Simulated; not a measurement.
# The GaAs/GaP superlattice along [001]: levels across the interface, part 2 of 2

Wanted: how the levels line up in the GaAs/GaP superlattice along [001].

DFT, LDA, plane-wave PAW, default files, scalar-relativistic.

So far: The starting structure; Relaxation; Bands by layer.

## (3) Bands by layer (continued)

Maxima picked by a test of local sharpness, so broad peaks and shoulders can be missing; peaks within 0.45 eV of a curve's cut are left out. Valence peaks, by row:

| photon energy (eV) | binding energy (eV) | height (% of the maximum within 13 eV) | main shell | its share (%) |
| --- | --- | --- | --- | --- |
| 21.2 | 10.51 | 11.68 | Ga 4p | 64.87 |
| 21.2 | 6.562 | 49.32 | As 4p | 69.83 |
| 21.2 | 2.412 | 100 | As 4p | 62.32 |
| 21.2 | 1.862 | 97.9 | As 4p | 64.44 |
| 21.2 | 1.262 | 83.8 | As 4p | 70.02 |
| 60 | 14.86 | 1868 | Ga 3d | 99.74 |
| 60 | 10.66 | 63.91 | Ga 3d | 43.73 |
| 60 | 6.612 | 46.06 | P 3p | 39.17 |
| 60 | 2.412 | 49.69 | P 3p | 70.67 |
| 60 | 1.862 | 47.56 | P 3p | 71.33 |
| 1487 | 14.86 | 1394 | Ga 3d | 99.36 |
| 1487 | 10.66 | 100 | As 4s | 38.14 |
| 1487 | 6.612 | 80.52 | Ga 4s | 51.91 |
| 1487 | 3.612 | 52.43 | As 4p | 41.14 |
| 1487 | 2.562 | 67.86 | As 4p | 47.99 |
| 1487 | 1.862 | 64.02 | As 4p | 52.28 |
| 5950 | 14.86 | 177.9 | Ga 3d | 94.3 |
| 5950 | 10.71 | 100 | As 4s | 59.23 |
| 5950 | 6.612 | 85.68 | Ga 4s | 72.23 |
| 5950 | 3.612 | 35.57 | As 4p | 37.23 |
| 5950 | 2.612 | 42.16 | As 4p | 47.13 |
| 5950 | 1.912 | 37.63 | As 4p | 54.08 |

The planar mean, electrostatic potential oscillates, so the rows of the table below give means over windows of 2.9 Å about each position, cut where the curve ends. Its maxima inside the range that stand out by 2 % of the span (Å: eV): 0.4: -2.46, 1.5: -0.269, 3.2: -2.44, 4.2: -0.270, 5.9: -2.45, 7.1: -0.284, 8.1: -2.44, 9.9: -0.261, 10.9: -2.45, 13.6: -2.62, 16.5: -2.63, 19.4: -2.62. Its minima: 0.6: -2.58, 2.2: -2.63, 3.5: -2.61, 5.1: -2.58, 6.2: -2.59, 7.8: -2.62, 9.1: -2.62, 10.6: -2.59, 12.6: -6.06, 15.2: -6.06, 17.8: -6.06, 20.5: -6.06.

From the valence-band maximum. Planar mean, electrostatic potential against z; means over each step:

| z (Å) | planar mean, electrostatic potential (eV) |
| --- | --- |
| 1.45 | -1.94 |
| 4.35 | -1.94 |
| 7.25 | -1.94 |
| 10.15 | -1.95 |
| 13.05 | -3.68 |
| 15.95 | -3.77 |
| 18.85 | -3.91 |

Shapes are the site's partial DOS without matrix elements, which overweights lines from ligand s bands. The intensity by emission energy less the core level's binding energy, zero at the valence-band maximum; read off at these points; 7 of 15 lines; values in % of the unpolarised maximum:

| emission energy less the core level's binding energy (eV) | Ga K-beta valence | Ga K-beta valence, E along x | Ga K-beta valence, E along y | Ga K-beta valence, E along z | Ga L3-N1 | As K-beta valence | As K-beta valence, E along x |
| --- | --- | --- | --- | --- | --- | --- | --- |
| -16.0 | 4.27 | 4.31 | 4.31 | 4.19 | 1.85 | 2.67 | 2.65 |
| -15.0 | 6.25 | 6.31 | 6.31 | 6.14 | 3.08 | 3.63 | 3.61 |
| -14.0 | 8.80 | 8.88 | 8.88 | 8.64 | 5.02 | 3.91 | 3.89 |
| -13.0 | 15.0 | 15.1 | 15.1 | 14.7 | 12.7 | 4.42 | 4.40 |
| -12.0 | 27.3 | 27.6 | 27.6 | 26.8 | 27.3 | 5.71 | 5.68 |
| -11.0 | 39.9 | 40.4 | 40.4 | 38.9 | 33.6 | 7.07 | 7.03 |
| -10.6 | 41.2 | 41.8 | 41.8 | 40.1 | 30.5 | 7.53 | 7.47 |
| -10.0 | 36.5 | 37.0 | 37.0 | 35.4 | 20.6 | 8.32 | 8.26 |
| -9.0 | 22.4 | 22.6 | 22.6 | 21.9 | 11.8 | 11.2 | 11.1 |
| -8.0 | 18.2 | 18.4 | 18.4 | 17.8 | 19.5 | 18.8 | 18.6 |
| -7.0 | 24.0 | 24.3 | 24.3 | 23.6 | 75.4 | 34.4 | 34.1 |
| -6.0 | 30.9 | 31.2 | 31.2 | 30.4 | 77.1 | 44.5 | 44.3 |
| -5.0 | 40.5 | 40.8 | 40.8 | 39.9 | 37.8 | 48.1 | 48.0 |
| -4.0 | 70.2 | 70.7 | 70.7 | 69.3 | 24.6 | 66.4 | 66.3 |
| -3.0 | 96.7 | 97.3 | 97.3 | 95.7 | 20.5 | 90.8 | 90.6 |
| -2.5 | 99.9 | 100 | 100 | 99.3 | 17.3 | 98.3 | 98.1 |
| -2.0 | 94.3 | 94.3 | 94.3 | 94.3 | 13.4 | 99.6 | 99.6 |
| -1.0 | 62.8 | 62.5 | 62.5 | 63.5 | 6.54 | 80.0 | 80.8 |
| 0.0 | 30.0 | 29.9 | 29.9 | 30.1 | 2.66 | 44.5 | 45.3 |
| 1.0 | 14.5 | 14.5 | 14.5 | 14.6 | 1.56 | 21.8 | 22.2 |

Sums over each group's atoms; left-over states aren't shared out by site. Site centres, by row:

| group | element | shell | occupied states | centre of occupied part (eV) | centre up to the window's top (eV) |
| --- | --- | --- | --- | --- | --- |
| GaAs middle | As | 4s | 1.454 | -10.29 | -8.389 |
| GaAs middle | As | 4p | 3.536 | -3.297 | -2.506 |
| GaAs middle | Ga | 4s | 1.119 | -7.054 | -4.284 |
| GaAs middle | Ga | 4p | 1.862 | -4.735 | -2.821 |
| GaAs middle | Ga | 3d | 9.985 | -14.76 | -14.75 |
| GaP middle | P | 3s | 1.329 | -9.792 | -7.628 |
| GaP middle | P | 3p | 3.627 | -3.526 | -2.712 |
| GaP middle | Ga | 4s | 1.102 | -7.412 | -4.45 |
| GaP middle | Ga | 4p | 1.909 | -5.175 | -3.238 |
| GaP middle | Ga | 3d | 9.984 | -14.83 | -14.82 |
| other atoms | Ga | 4s | 6.664 | -7.232 | -4.382 |
| other atoms | Ga | 4p | 11.31 | -4.957 | -3.041 |
| other atoms | Ga | 3d | 59.91 | -14.8 | -14.79 |
| other atoms | As | 4s | 4.357 | -10.3 | -8.382 |
| other atoms | As | 4p | 10.62 | -3.297 | -2.523 |
| other atoms | P | 3s | 3.989 | -9.787 | -7.639 |
| other atoms | P | 3p | 10.87 | -3.527 | -2.703 |

The broadened DOS, unweighted empty DOS by E, zero at the valence-band maximum; read off at these points:

| E (eV) | broadened DOS, unweighted empty DOS (states/eV/cell) |
| --- | --- |
| -0.94 | 0 |
| -0.74 | 0 |
| -0.54 | 0 |
| -0.44 | 0 |
| -0.24 | 0 |
| -0.04 | 0 |
| 0.16 | 9.6e-5 |
| 0.26 | 4.7e-4 |
| 0.46 | 0.00688 |
| 0.66 | 0.0524 |
| 0.86 | 0.230 |
| 0.96 | 0.408 |
| 1.16 | 1.02 |
| 1.36 | 2.07 |
| 1.56 | 3.66 |
| 1.66 | 4.64 |
| 1.86 | 6.75 |
| 2.06 | 8.85 |
| 2.26 | 10.8 |
| 2.36 | 11.5 |
| 2.46 | 11.8 |
| 2.56 | 11.7 |
| 2.76 | 10.5 |

The spectra weight each projected shell by its atomic cross section (Dirac–Hartree–Slater) and angular factor, for unpolarised light with the analyser at 90° from the beam. Broadening, on top of any smearing of the DOS itself: a Gaussian of 0.15 eV and a Lorentzian of 0.1 eV plus 0.05 times the binding energy (full widths), Fermi edge at 20 K. Curves are cut 10 eV under the photon energy, above any shell that the free atom's threshold puts out of reach, or at the lower edge of the window: 11.2 eV at 21.2 eV, 16.9 eV at 60 eV, 16.9 eV at 1486.7 eV and 16.9 eV at 5950 eV. Dipole terms alone, which is rough above 3 keV; no background, satellites or final-state effects.

Share of each shell in the spectrum's area (%), by photon energy:

| shell | 21.2 eV | 60 eV | 1486.7 eV | 5950 eV |
| --- | --- | --- | --- | --- |
| Ga 4s | 0.2 | 1.2 | 4.1 | 20.4 |
| Ga 4p | 17.3 | 0.3 | 2.4 | 4.4 |
| Ga 3d | 0.0 | 89.9 | 78.9 | 31.9 |
| As 4s | 0.1 | 1.1 | 4.2 | 21.8 |
| As 4p | 62.2 | 0.7 | 5.5 | 11.4 |
| P 3s | 1.1 | 2.1 | 3.2 | 9.0 |
| P 3p | 19.1 | 4.7 | 1.6 | 1.1 |

Regions along c: GaAs middle from 2.9 to 7.0 Å, GaP middle from 13.9 to 17.8 Å.

States with weight above 0.08 nearest the zero at M of the zone, within the window kept, -7.2 to 3.6 eV (levels that the program groups as degenerate share a row):

| E (eV) | weight, total | weight, GaAs middle | weight, GaP middle |
| --- | --- | --- | --- |
| -2.78 | 2.00 | 0.44 | 0.29 |
| -2.77 | 1.00 | 0.22 | 0.17 |
| -2.77 | 1.00 | 0.20 | 0.14 |
| 1.36 | 2.00 | 0.38 | 0.34 |
| 1.61 | 1.00 | 0.16 | 0.15 |
| 1.61 | 1.00 | 0.21 | 0.21 |
| 2.55 | 2.00 | 0.31 | 0.21 |
| 2.57 | 2.00 | 0.40 | 0.55 |
| 2.80 | 1.00 | 0.12 | 0.12 |
| 2.80 | 1.00 | 0.27 | 0.26 |

States with weight above 0.08 nearest the zero at Γ of the zone, within the window kept, -7.2 to 3.6 eV (levels that the program groups as degenerate share a row):

| E (eV) | weight, total | weight, GaAs middle | weight, GaP middle |
| --- | --- | --- | --- |
| -0.85 | 2.00 | 0.34 | 0.70 |
| -0.74 | 2.00 | 0.27 | 0.11 |
| -0.03 | 2.00 | 0.59 | 0.16 |
| 0.00 | 1.00 | 0.18 | 0.18 |
| 0.98 | 1.00 | 0.11 | 0.31 |
| 1.02 | 1.00 | 0.00 | 0.42 |
| 1.02 | 1.00 | 0.11 | 0.29 |
| 1.28 | 1.00 | 0.15 | 0.07 |
| 1.50 | 1.00 | 0.11 | 0.05 |
| 1.78 | 1.00 | 0.26 | 0.18 |

The largest force component on a free atom is 0.002 eV/Å, so the atoms are at rest for these settings too.

## (4) An end member: GaAs

System of this step: GaAs. It takes space group I-4m2 (No. 119, tetragonal). The conventional cell has a = 3.926 Å, b = 3.926 Å, c = 5.642 Å, α = 90.00°, β = 90.00°, γ = 90.00°. Ga has 4 As at 2.42 Å nearest. As has 4 Ga at 2.42 Å nearest. Farther neighbours are not listed.

The pure end member fixes one end of the scale.

Contents of input.yaml:

```yaml
crystal:
  lattice:
    - [3.9259275598, 0.0, 0.0]
    - [0.0, 3.9259275598, 0.0]
    - [0.0, 0.0, 5.641968924]
  atoms:
    - { symbol: Ga, position: [0.0, 0.0, 0.0] }
    - { symbol: As, position: [0.5, 0.0, 0.25] }
    - { symbol: Ga, position: [0.5, 0.5, 0.5] }
    - { symbol: As, position: [0.0, 0.5, 0.75] }
kpoints:
  mp_grid: { grid: [8, 8, 6] }
scf:
  occupations: { method: fermi_dirac, width: 0.02 }
  n_extra_bands: 8
hamiltonian:
  xc: lda
  pseudopotentials: { kind: paw }
output:
  forces: true
  stress: true
  write_potential: true
  volumetric_format: []
  dos:
    projected: true
    de: 0.05
    e_range: [-30, 12]
    nscf_kmesh: { grid: [12, 12, 8] }
```

Run with:

```sh
> dft run input.yaml --threads 3 --pin off --max-ram 8192MiB --backend cpu --events-out ev --progress --plain --runs-dir out
```

Elapsed: 17 s, on 3 threads of Intel Xeon at 2.80GHz (Skylake/Cascade Lake), shared host; peak memory 0.53 GiB.

This step gave:

| Item | Value |
| --- | --- |
| free energy | -16962.5858 eV |
| Fermi energy | 8.711 eV |
| symmetry operations | 16 |
| pressure | 0.8583 GPa |
| gap on the k-mesh | 0.5391 eV |
| share of occupied states in no projected shell | 0.0021 of the occupied states in the window |

From the valence-band maximum. Planar mean, electrostatic potential against z:

| z (Å) | planar mean, electrostatic potential (eV) |
| --- | --- |
| 0.00 | -2.67 |
| 0.14 | -2.66 |
| 0.28 | -2.60 |
| 0.42 | -2.60 |
| 0.56 | -2.72 |
| 0.71 | -2.73 |
| 0.85 | -2.36 |
| 0.99 | -1.75 |
| 1.13 | -1.11 |
| 1.27 | -0.604 |
| 1.55 | -0.604 |
| 1.69 | -1.11 |
| 1.83 | -1.75 |
| 1.97 | -2.36 |
| 2.12 | -2.73 |
| 2.26 | -2.72 |
| 2.40 | -2.60 |
| 2.54 | -2.60 |
| 2.68 | -2.66 |
| 2.82 | -2.67 |
| 2.96 | -2.66 |
| 3.10 | -2.60 |
| 3.24 | -2.60 |
| 3.39 | -2.72 |
| 3.53 | -2.73 |
| 3.67 | -2.36 |
| 3.81 | -1.75 |
| 3.95 | -1.11 |
| 4.23 | -0.408 |
| 4.37 | -0.604 |
| 4.51 | -1.11 |
| 4.65 | -1.75 |
| 4.80 | -2.36 |
| 4.94 | -2.73 |
| 5.08 | -2.72 |
| 5.22 | -2.60 |
| 5.36 | -2.60 |
| 5.50 | -2.66 |

The spectra weight each projected shell by its atomic cross section (Dirac–Hartree–Slater) and angular factor, for unpolarised light with the analyser at 54.7° from the beam. Broadening, on top of any smearing of the DOS itself: a Gaussian of 0.35 eV and a Lorentzian of 0.05 eV plus 0.03 times the binding energy (full widths), Fermi edge at 300 K. Curves are cut 10 eV under the photon energy, above any shell that the free atom's threshold puts out of reach, or at the lower edge of the window: 11.2 eV at 21.2 eV, 16.6 eV at 40.8 eV, 16.6 eV at 600 eV, 16.6 eV at 1486.7 eV and 16.6 eV at 5950 eV. Dipole terms alone, which is rough above 3 keV; no background, satellites or final-state effects.

Share of each shell in the spectrum's area (%), by photon energy:

| shell | 21.2 eV | 40.8 eV | 600 eV | 1486.7 eV | 5950 eV |
| --- | --- | --- | --- | --- | --- |
| Ga 4s | 0.2 | 1.6 | 1.1 | 3.4 | 14.9 |
| Ga 4p | 11.7 | 1.4 | 0.9 | 2.1 | 3.7 |
| Ga 3d | 0.0 | 86.6 | 92.0 | 77.7 | 30.6 |
| As 4s | 0.1 | 2.6 | 2.2 | 7.0 | 31.6 |
| As 4p | 88.0 | 7.8 | 3.8 | 9.8 | 19.1 |

## (5) An end member: GaP

System of this step: GaP. The structure is tetragonal, space group I-4m2 (No. 119). The conventional cell has a = 3.926 Å, b = 3.926 Å, c = 5.238 Å, α = 90.00°, β = 90.00°, γ = 90.00°. Ga has 4 P at 2.36 Å nearest. P has 4 Ga at 2.36 Å nearest. Farther neighbours are not listed.

input.yaml, the sections that differ from step 4:

```yaml
crystal:
  lattice:
    - [3.9259275598, 0.0, 0.0]
    - [0.0, 3.9259275598, 0.0]
    - [0.0, 0.0, 5.2375805924]
  atoms:
    - { symbol: Ga, position: [0.0, 0.0, 0.0] }
    - { symbol: P, position: [0.5, 0.0, 0.25] }
    - { symbol: Ga, position: [0.5, 0.5, 0.5] }
    - { symbol: P, position: [0.0, 0.5, 0.75] }
# kpoints, scf, hamiltonian, output: as in step 4
```

Elapsed: 16 s, on 3 threads; peak memory 0.45 GiB.

Numbers from this step:

* free energy: -8867.4748 eV
* Fermi energy: 7.518 eV
* pressure: -2.586 GPa
* gap on the k-mesh: 0.8964 eV
* share of occupied states in no projected shell: 0.0026 of the occupied states in the window

Simulated valence spectra by photon energy, shown to 13 eV, since a deeper line would dwarf them at some energies; the 100 % can be that line's tail at the edge; this run's widths, added to any smearing of the DOS itself: Gaussian 0.45 eV, Lorentzian 0.05 eV plus 0.08 an eV of depth. The intensity by binding energy, zero at the valence-band maximum; values in % of the maximum within 13 eV:

| binding energy (eV) | 21.2 eV | 60 eV | 1486.7 eV | 5414.7 eV |
| --- | --- | --- | --- | --- |
| -1 | 1.26 | 2.16 | 2.10 | 1.41 |
| 0 | 4.76 | 4.17 | 3.49 | 2.51 |
| 1 | 53.4 | 28.4 | 19.6 | 16.0 |
| 2 | 96.7 | 47.2 | 35.9 | 33.7 |
| 3 | 87.1 | 42.2 | 36.5 | 39.8 |
| 4 | 54.6 | 28.6 | 27.8 | 33.7 |
| 5 | 18.5 | 16.3 | 20.7 | 33.0 |
| 6 | 28.9 | 25.4 | 35.8 | 66.4 |
| 7 | 23.6 | 23.3 | 33.2 | 62.2 |
| 8 | 4.39 | 11.8 | 14.3 | 15.3 |
| 9 | 5.43 | 17.3 | 22.8 | 24.8 |
| 10 | 19.3 | 40.8 | 64.9 | 89.2 |
| 11 | 13.4 | 45.8 | 67.2 | 85.4 |
| 12 | - | 54.6 | 64.6 | 55.2 |

Maxima picked by a test of local sharpness, so broad peaks and shoulders can be missing; peaks within 0.45 eV of a curve's cut are left out. Valence peaks, by row:

| photon energy (eV) | binding energy (eV) | height (% of the maximum within 13 eV) | main shell | its share (%) |
| --- | --- | --- | --- | --- |
| 21.2 | 10.26 | 20.55 | Ga 4p | 61.99 |
| 21.2 | 6.507 | 38.6 | P 3p | 78.13 |
| 21.2 | 2.407 | 100 | P 3p | 70.55 |
| 60 | 14.86 | 889.4 | Ga 3d | 99.68 |
| 60 | 10.61 | 46.17 | Ga 3d | 53.05 |
| 60 | 6.557 | 32.94 | P 3p | 52.79 |
| 60 | 2.357 | 48.19 | P 3p | 84.4 |
| 1487 | 14.86 | 852.3 | Ga 3d | 99.46 |
| 1487 | 10.46 | 72.41 | P 3s | 50.4 |
| 1487 | 6.557 | 48.27 | Ga 4s | 53.99 |
| 1487 | 2.507 | 38.65 | P 3p | 44.85 |
| 5415 | 14.86 | 267.6 | Ga 3d | 97.05 |
| 5415 | 10.41 | 100 | P 3s | 63.89 |
| 5415 | 6.557 | 95.68 | Ga 4s | 79.41 |
| 5415 | 3.207 | 40.12 | Ga 4s | 32.87 |

From the valence-band maximum. The planar mean, electrostatic potential by z:

| z (Å) | planar mean, electrostatic potential (eV) |
| --- | --- |
| 0.00 | -2.57 |
| 0.15 | -2.58 |
| 0.29 | -2.58 |
| 0.58 | -2.89 |
| 0.73 | -3.48 |
| 0.87 | -4.28 |
| 1.02 | -5.13 |
| 1.16 | -5.78 |
| 1.45 | -5.78 |
| 1.60 | -5.13 |
| 1.75 | -4.28 |
| 1.89 | -3.48 |
| 2.04 | -2.89 |
| 2.33 | -2.58 |
| 2.47 | -2.58 |
| 2.62 | -2.57 |
| 2.76 | -2.58 |
| 3.06 | -2.62 |
| 3.20 | -2.89 |
| 3.35 | -3.48 |
| 3.49 | -4.28 |
| 3.64 | -5.13 |
| 3.93 | -6.01 |
| 4.07 | -5.78 |
| 4.22 | -5.13 |
| 4.36 | -4.28 |
| 4.51 | -3.48 |
| 4.80 | -2.62 |
| 4.95 | -2.58 |
| 5.09 | -2.58 |

The spectra weight each projected shell by its atomic cross section (Dirac–Hartree–Slater) and angular factor, for unpolarised light with the analyser at 60° from the beam. Broadening, on top of any smearing of the DOS itself: a Gaussian of 0.45 eV and a Lorentzian of 0.05 eV plus 0.08 times the binding energy (full widths), Fermi edge at 300 K. Curves are cut 10 eV under the photon energy, above any shell that the free atom's threshold puts out of reach, or at the lower edge of the window: 11.2 eV at 21.2 eV, 16.5 eV at 60 eV, 16.5 eV at 1486.7 eV and 16.5 eV at 5414.7 eV. Dipole terms alone, which is rough above 3 keV; no background, satellites or final-state effects.

Share of each shell in the spectrum's area (%), by photon energy:

| shell | 21.2 eV | 60 eV | 1486.7 eV | 5414.7 eV |
| --- | --- | --- | --- | --- |
| Ga 4s | 0.4 | 0.9 | 3.9 | 21.7 |
| Ga 4p | 29.8 | 0.3 | 2.4 | 5.8 |
| Ga 3d | 0.0 | 88.0 | 84.3 | 49.3 |
| P 3s | 3.7 | 3.1 | 6.0 | 19.9 |
| P 3p | 66.1 | 7.7 | 3.3 | 3.3 |

Cross sections used, in Mb an electron:

| shell | 21.2 eV | 60 eV | 1486.7 eV | 5414.7 eV |
| --- | --- | --- | --- | --- |
| Ga 4s | 0.0091 | 0.060 | 5.8e-4 | 4.1e-5 |
| Ga 4p | 0.35 | 0.013 | 2.1e-4 | 6.6e-6 |
| Ga 3d | - | 0.76 | 0.0015 | 1.1e-5 |
| P 3s | 0.075 | 0.18 | 7.5e-4 | 3.1e-5 |
| P 3p | 0.40 | 0.17 | 1.6e-4 | 2.0e-6 |

## (6) Summary of results

```
valence top of GaP above that of GaAs : -0.20 eV (mean potential over one period in the middle of each side, tied to the strained bulks)
gaps of the strained bulks            : GaAs 0.54 eV, GaP 0.90 eV
```

What this shows: The valence top of GaP above that of GaAs comes to -0.20 eV. Step by step: the mean potential in the middle of the GaAs side and of the GaP side, each less its bulk's mean potential counted from that bulk's valence top, puts the two valence tops at +0.15 and -0.05 eV on the superlattice's scale. A full set of core levels wasn't obtained in this session. At 21.2 eV the valence spectrum has its highest listed peaks within 10.8 eV at 1.3 eV (As 4p), 1.9 eV (As 4p), 2.4 eV (As 4p) and 6.6 eV (As 4p). At 1486.7 eV the valence spectrum has its highest listed peaks within 13 eV at 1.9 eV (As 4p), 2.6 eV (mixed, As 4p leading), 3.6 eV (mixed, As 4p leading), 6.6 eV (Ga 4s) and 10.7 eV (mixed, As 4s leading), and the deeper Ga 3d line at 14.9 eV is higher still (without the spin–orbit splitting that a measurement shows). The shell named is the one with most of the intensity, cross sections included, not always the one with most states there. In the main run, from 1486.7 eV towards hard X-rays the As 4s share grows by 18 points, as its cross section falls more slowly with photon energy than those of the shells it gains on. Semilocal functionals put filled localised shells such as Ga 3d too near the top of the filled states. The offset carries the semilocal error of both valence tops and lacks spin–orbit coupling, and each side is only a few planes thick. Semilocal gaps are too small as a rule.

[Logs are printed without paths, hosts, clocks, repeated set-up lines and the standing remarks that a program may print on its own settings, such as how far it seeks lower states.]

[Hosts, paths, dates, database ids (printed as entryN), source tags and the programs' standing remarks are cut or masked in the printed files.]

[Maps of the electrostatic potential energy from the program leave out the sawtooth potential of an applied field or a dipole correction, so their vacuum need not be flat; work functions include it.]
